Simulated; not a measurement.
# Tc of BaNi2P2 (I4/mmm) from its phonons

Aim: the phonon-mediated transition temperature of BaNi2P2 (I4/mmm) at ambient pressure, over a range of μ*. The cell shown first is a relaxed one, from steps not shown here.

Program: an electronic-structure code. Level of theory: DFT PBEsol, scalar-relativistic, plane waves, PAW. Results are calculated unless marked as measured.

Experimental background.

“Structural, Thermal, Magnetic and Electronic Transport Properties of the LaNi2(Ge1-xPx)2 System” (2011, arxiv:1112.1864) quotes from earlier work for BaNi2P2 (literature value): superconducting transition temperature (Tc) 3 K.

Report form: the programs' logs are mostly left out.

## 1. The cell after earlier relaxation steps

It takes space group I4/mmm (No. 139, tetragonal). The conventional cell has a = 3.858 Å, b = 3.858 Å, c = 11.861 Å, α = 90.00°, β = 90.00°, γ = 90.00°. Nearest to Ba lie 8 P at 3.30 Å and 8 Ni at 3.54 Å. Nearest to Ni lie 4 P at 2.22 Å and 4 Ni at 2.73 Å and 4 Ba at 3.54 Å. Nearest to P lie 4 Ni at 2.22 Å and 4 Ba at 3.30 Å. Farther neighbours are not listed.

## 2. Coupling and resistivity: q 3×3×3, k 9×9×9, scattering 16×16×16

The run that gives the couplings also evaluates McMillan's and Allen and Dynes's formulas and, where asked, the Eliashberg equations, over a range of μ*.

Contents of input.yaml:

```yaml
crystal:
  lattice:
    - [-1.9287590259, 1.9287590259, 5.9306970377]
    - [1.9287590259, -1.9287590259, 5.9306970377]
    - [1.9287590259, 1.9287590259, -5.9306970377]
  atoms:
    - { symbol: Ba, position: [0.0, 0.0, 0.0] }
    - { symbol: Ni, position: [0.75, 0.25, 0.5] }
    - { symbol: Ni, position: [0.25, 0.75, 0.5] }
    - { symbol: P, position: [0.6568529505, 0.6568529505, 0.0] }
    - { symbol: P, position: [0.3431470495, 0.3431470495, 0.0] }
kpoints:
  mp_grid: { grid: [9, 9, 9] }
hamiltonian:
  xc: pbesol
scf:
  occupations: { method: methfessel_paxton, width: 0.2 }
output:
  eigenvalues: true
phonons:
  method: dfpt
  qmesh: [3, 3, 3]
  temperatures: { t_max: 1000, t_step: 50 }
  qpath:
    path:
      - [0.0, 0.0, 0.0]
      - [0.0, 0.0, 0.5]
      - [0.25, 0.25, 0.25]
      - [0.0, 0.5, 0.0]
      - [0.0, 0.0, 0.0]
      - [0.5, 0.5, -0.5]
    npoints: 6
  electrical_resistivity:
    mesh: [16, 16, 16]
    temperatures: [20.0, 50.0, 80.0, 100.0, 150.0, 200.0, 273.0, 300.0, 400.0, 500.0, 600.0, 800.0]
  superconductivity: { mesh: [16, 16, 16] }
```

Launch:

```sh
dft run input.yaml --threads 16 --pin off --max-ram 61440MiB --backend cuda --events-out ev --progress --plain --runs-dir out
```

The job ended after 1.9 min (1 × NVIDIA GB200 with 16 threads of Arm Neoverse V2, shared host; peak memory 8.3 GiB).

This run has no spin polarisation, although Ni can carry a moment.

Numbers from this step:

```
volume per atom                                                                : 17.65 Å³
metallic on mesh                                                               : yes
gap on the k-mesh                                                              : 0 eV
zero-point energy                                                              : 0.1821 eV/cell
share of imaginary modes in the plain interpolation between solved wavevectors : 0
highest frequency, solved or plainly interpolated                              : 343.4 cm⁻¹
mean sound speed                                                               : 3.003 km/s
Debye temperature elastic                                                      : 343 K
Debye temperature (second moment)                                              : 415 K
resistivity at 300 K                                                           : 33.23 μΩ cm, mean of the axes
coupling constant λ                                                            : 0.6053
density of states at the Fermi level                                           : 1.745 states/eV a spin and cell
log mean phonon energy ħω_log                                                  : 15.74 meV
transport coupling constant λ_tr                                               : 0.6865, 0.6865, 0.639 (xx, yy, zz)
Drude plasma energy                                                            : 5.511, 5.511, 3.844 eV (xx, yy, zz)
resistivity times mean free path                                               : 8.111, 8.111, 18.53 × 10⁻¹⁶ Ω m² (xx, yy, zz)
```

Transition temperatures:

```tsv
μ*	McMillan Tc (K)	Allen–Dynes Tc (K)	isotropic Fermi-surface Tc (K)	isotropic full bandwidth Tc (K)	anisotropic Fermi-surface Tc (K)	anisotropic full bandwidth Tc (K)	anisotropic narrow window Tc (K)
0.08	5.23	5.42	4.91	4.92	5.12	5.12	5.13
0.1	4.29	4.43	3.92	3.92	4.13	4.13	4.13
0.12	3.43	3.53	3.06	3.06	3.26	3.26	3.26
0.13	3.04	3.12	2.67	2.68	2.87	2.87	2.87
0.14	2.67	2.74	2.32	2.32	2.51	2.52	2.52
0.16	2	2.05	1.71	1.71	1.89	1.89	1.89
0.2	0.97	0.991	0.824	0.828	0.971	0.974	0.972
```

## 3. Electron–phonon run: q 4×4×4, k 12×12×12, scattering 20×20×20

The next rung changes the q mesh, which sets the reach of the force constants and couplings; the k mesh of the density and its response; the scattering mesh, which samples the Fermi surface.

Changes to input.yaml since step 2:

```diff
@@ -12,3 +12,3 @@
 kpoints:
-  mp_grid: { grid: [9, 9, 9] }
+  mp_grid: { grid: [12, 12, 12] }
 hamiltonian:
@@ -21,3 +21,3 @@
   method: dfpt
-  qmesh: [3, 3, 3]
+  qmesh: [4, 4, 4]
   temperatures: { t_max: 1000, t_step: 50 }
@@ -33,4 +33,4 @@
   electrical_resistivity:
-    mesh: [16, 16, 16]
+    mesh: [20, 20, 20]
     temperatures: [20.0, 50.0, 80.0, 100.0, 150.0, 200.0, 273.0, 300.0, 400.0, 500.0, 600.0, 800.0]
-  superconductivity: { mesh: [16, 16, 16] }
+  superconductivity: { mesh: [20, 20, 20] }
```

The job ended after 5.4 min (1 × NVIDIA GB200 with 16 threads; peak memory 18 GiB; 37 min of CPU time).

Numbers from this step:

- zero-point energy: 0.1822 eV/cell
- highest frequency, solved or plainly interpolated: 342.1 cm⁻¹
- mean sound speed: 3.053 km/s
- Debye temperature elastic: 349 K
- resistivity at 300 K: 33.44 μΩ cm, mean of the axes
- coupling constant λ: 0.6205
- density of states at the Fermi level: 1.776 states/eV a spin and cell
- log mean phonon energy ħω_log: 15.69 meV
- transport coupling constant λ_tr: 0.7066, 0.7066, 0.6496 (xx, yy, zz)
- Drude plasma energy: 5.573, 5.573, 3.82 eV (xx, yy, zz)
- resistivity times mean free path: 7.95, 7.95, 18.55 × 10⁻¹⁶ Ω m² (xx, yy, zz)
- second-moment phonon energy ħω₂: 21.27 meV

Transition temperatures:

```tsv
μ*	McMillan Tc (K)	Allen–Dynes Tc (K)	isotropic Fermi-surface Tc (K)	isotropic full bandwidth Tc (K)	anisotropic Fermi-surface Tc (K)	anisotropic full bandwidth Tc (K)	anisotropic narrow window Tc (K)
0.08	5.56	5.77	5.25	5.25	5.48	5.47	5.47
0.1	4.6	4.76	4.22	4.22	4.45	4.45	4.45
0.12	3.72	3.83	3.32	3.33	3.55	3.55	3.55
0.13	3.31	3.41	2.92	2.92	3.15	3.14	3.14
0.14	2.92	3	2.55	2.55	2.77	2.77	2.77
0.16	2.22	2.28	1.91	1.9	2.11	2.11	2.11
0.2	1.12	1.15	0.954	0.95	1.12	1.12	1.12
```

The Eliashberg function α²F has structure finer than the step of the table below, so its rows give means over 1 meV, whole bins alone (the curve runs from 0.166 to 42.3 meV). Peaks (meV: height): α²F 9.8: 0.379, 14.1: 0.475, 14.7: 0.479, 22.7: 0.234, 37.3: 0.568, 40.3: 0.551, 41.6: 0.676; α²F tr 9.8: 0.447, 14.1: 0.506, 15.1: 0.542, 15.7: 0.518, 37.3: 0.683, 40.3: 0.544, 41.6: 0.659.

Table of Eliashberg function α²F by phonon energy; means over each step:

```tsv
phonon energy (meV)	α²F	α²F tr
1	8.7e-5	1.8e-5
2	7.8e-4	3.2e-4
3	0.00206	0.00123
4	0.00405	0.00311
5	0.00737	0.00604
6	0.0136	0.0118
7	0.0334	0.0306
8	0.0822	0.0838
9	0.178	0.219
10	0.307	0.372
11	0.195	0.243
12	0.184	0.220
13	0.353	0.385
14	0.445	0.472
15	0.449	0.492
16	0.336	0.369
17	0.142	0.153
18	0.154	0.164
19	0.0853	0.0982
20	0.0450	0.0591
21	0.0470	0.0613
22	0.0788	0.0907
23	0.131	0.134
24	0.00561	0.00615
25	0	0
26	0	0
27	0	0
28	0	0
29	0	0
30	0	0
31	0	0
32	0	0
33	0	0
34	0	0
35	0.0101	0.0156
36	0.275	0.386
37	0.447	0.545
38	0.228	0.248
39	0.0772	0.0581
40	0.361	0.351
41	0.486	0.468
```

The Eliashberg function α²F has structure finer than the step of the table below, so its rows give means over 2 meV, whole bins alone (the curve runs from 0.166 to 42.3 meV). Peaks (meV: height): α²F 14.7: 0.479, 37.3: 0.568, 40.3: 0.551, 41.6: 0.676; Ba 9.8: 0.272, 14.7: 0.0805; Ni 13.1: 0.292, 14.1: 0.312, 15.1: 0.293, 22.7: 0.227; P 15.1: 0.117, 37.3: 0.411, 40.3: 0.470, 41.6: 0.546.

Eliashberg function α²F against phonon energy; means over each step:

```tsv
phonon energy (meV)	α²F	Ba	Ni	P
2	8.5e-4	3.8e-4	3.0e-4	1.6e-4
4	0.00424	0.00204	0.00143	7.6e-4
6	0.0150	0.00852	0.00424	0.00225
8	0.0799	0.0566	0.0155	0.00787
10	0.268	0.169	0.0685	0.0297
12	0.211	0.0494	0.119	0.0427
14	0.438	0.0534	0.281	0.103
16	0.317	0.0385	0.196	0.0831
18	0.139	0.00652	0.0921	0.0405
20	0.0476	3.7e-4	0.0400	0.00728
22	0.0972	4.0e-4	0.0918	0.00499
24	0.0221	5.4e-5	0.0216	4.3e-4
26	0	0	0	0
28	0	0	0	0
30	0	0	0	0
32	0	0	0	0
34	0	0	0	0
36	0.246	6.6e-5	0.0727	0.173
38	0.256	4.4e-4	0.0671	0.189
40	0.309	4.5e-4	0.0493	0.259
```

Anisotropic full-bandwidth solution, weighted at the Fermi level. Gaps:

```tsv
mu*	T (K)	mean gap (meV)	5 % (meV)	95 % (meV)	mean Z
0.1	1.11	0.672	0.526	0.798	1.61
0.1	2.23	0.642	0.502	0.762	1.61
0.1	3.34	0.52	0.405	0.616	1.61
0.1	4.01	0.352	0.274	0.418	1.62
0.13	0.786	0.468	0.352	0.564	1.61
0.13	1.57	0.446	0.336	0.537	1.62
0.13	2.36	0.36	0.27	0.435	1.62
0.13	2.83	0.244	0.183	0.295	1.62
0.16	0.527	0.309	0.222	0.38	1.62
0.16	1.05	0.294	0.211	0.363	1.62
0.16	1.58	0.237	0.17	0.293	1.62
0.16	1.9	0.16	0.114	0.199	1.62
```

The dTc/da2F by phonon energy:

```tsv
phonon energy (meV)	dTc/da2F (K/meV)
1	-
2	5.23
3	5.12
4	4.79
5	4.44
6	4.11
7	3.81
8	3.55
9	3.32
10	3.11
11	2.93
12	2.76
13	2.61
14	2.47
15	2.35
16	2.24
17	2.13
18	2.04
19	1.94
20	1.86
21	1.78
22	1.71
23	1.65
24	1.59
25	1.53
26	1.47
27	1.42
28	1.38
29	1.33
30	1.29
31	1.25
32	1.21
33	1.17
34	1.14
35	1.10
36	1.07
37	1.04
38	1.02
39	0.986
40	0.960
41	0.935
42	0.912
```

The share of the Fermi-level states by lambda of a state:

```tsv
lambda of a state	share of the Fermi-level states
0.470	0.0243
0.487	0.0387
0.505	0.0458
0.522	0.062
0.540	0.0669
0.557	0.0585
0.575	0.032
0.592	0.0598
0.610	0.0805
0.627	0.0682
0.644	0.118
0.662	0.0728
0.679	0.0571
0.697	0.0634
0.714	0.0462
0.732	0.0331
0.749	0.0275
0.767	0.0198
0.784	0.0023
0.802	0.0081
0.819	0.006
0.837	0.0046
0.854	0.0018
0.872	0.0022
```

## 4. Results

```json
{
 "meshes": "q 4×4×4, k 12×12×12, scattering 20×20×20",
 "coupling constant λ": "0.621",
 "log mean phonon energy ħω_log": "15.7 meV",
 "Allen–Dynes Tc at μ* = 0.1": "4.76 K",
 "Allen–Dynes Tc at μ* = 0.13": "3.41 K",
 "anisotropic Eliashberg Tc at μ* = 0.1": "4.45 K",
 "anisotropic Eliashberg Tc at μ* = 0.13": "3.14 K"
}
```

In the last run (PBEsol, q 4×4×4, k 12×12×12, scattering 20×20×20), with λ = 0.62 and ħω_log = 15.7 meV, Tc at μ* = 0.13 is 3.3 K by McMillan's formula, 3.4 K by Allen and Dynes's and 3.1 K by the anisotropic Eliashberg equations. Allen and Dynes's formula meets the measured 3 K at μ* near 0.14. Raising μ* from 0.10 to 0.16 lowers the Allen–Dynes value from 4.8 to 2.3 K. The mean gap at a quarter of Tc gives 2Δ/k_B Tc = 3.46, against 3.53 in weak-coupling theory. The gap spreads from 0.35 to 0.56 meV over nine tenths of the Fermi surface. By the run's own test λ is not converged in the fine mesh: it moves by 3 % between the two finest. The run's transport test calls it not converged in the mesh; ρ(300 K) moves by 4 % in the component that moves most. λ of these runs moves by 3 to 4 % between their two finest meshes, and Tc by more, so small gaps between the runs or to the measured value rank nothing. The runs are not spin-polarised; where the real material orders magnetically, these values do not describe it. Over the runs, λ takes the values 0.605 and 0.621, in the order shown. μ* is a typed number, phonons are harmonic, and spin fluctuations are left out; at μ* = 0.13 McMillan's formula turns 1 % in λ into about 3.5 % in Tc.

Comparison with the measured values:

```
                                                   quantity  measured  Allen–Dynes, PBEsol, q 3×3×3, fine 16×16×16  Eliashberg, PBEsol, q 3×3×3, fine 16×16×16  Allen–Dynes, PBEsol, q 4×4×4, fine 20×20×20  Eliashberg, PBEsol, q 4×4×4, fine 20×20×20
superconducting transition temperature (μ* = 0.13) (kelvin)         3                                3.12 (+4.0 %)                               2.87 (-4.3 %)                               3.41 (+13.7 %)                               3.14 (+4.7 %)
```

Measured values from arxiv:1112.1864 (2011).

**Verdict.** For the superconducting transition temperature, of the levels listed nearest comes Allen–Dynes, PBEsol, q 3×3×3, fine 16×16×16 (+4.0 %) and farthest Allen–Dynes, PBEsol, q 4×4×4, fine 20×20×20 (+13.7 %). The magnetic state of these runs (no moments) need not be that of the sample, so the match is not graded. Limits of convergence are named above.

[Logs are printed without paths, hosts, clocks, repeated set-up lines and the standing remarks that a program may print on its own settings, such as how far it seeks lower states.]

[Hosts, paths, dates, database ids (printed as entryN), source tags and the programs' standing remarks are cut or masked in the printed files.]
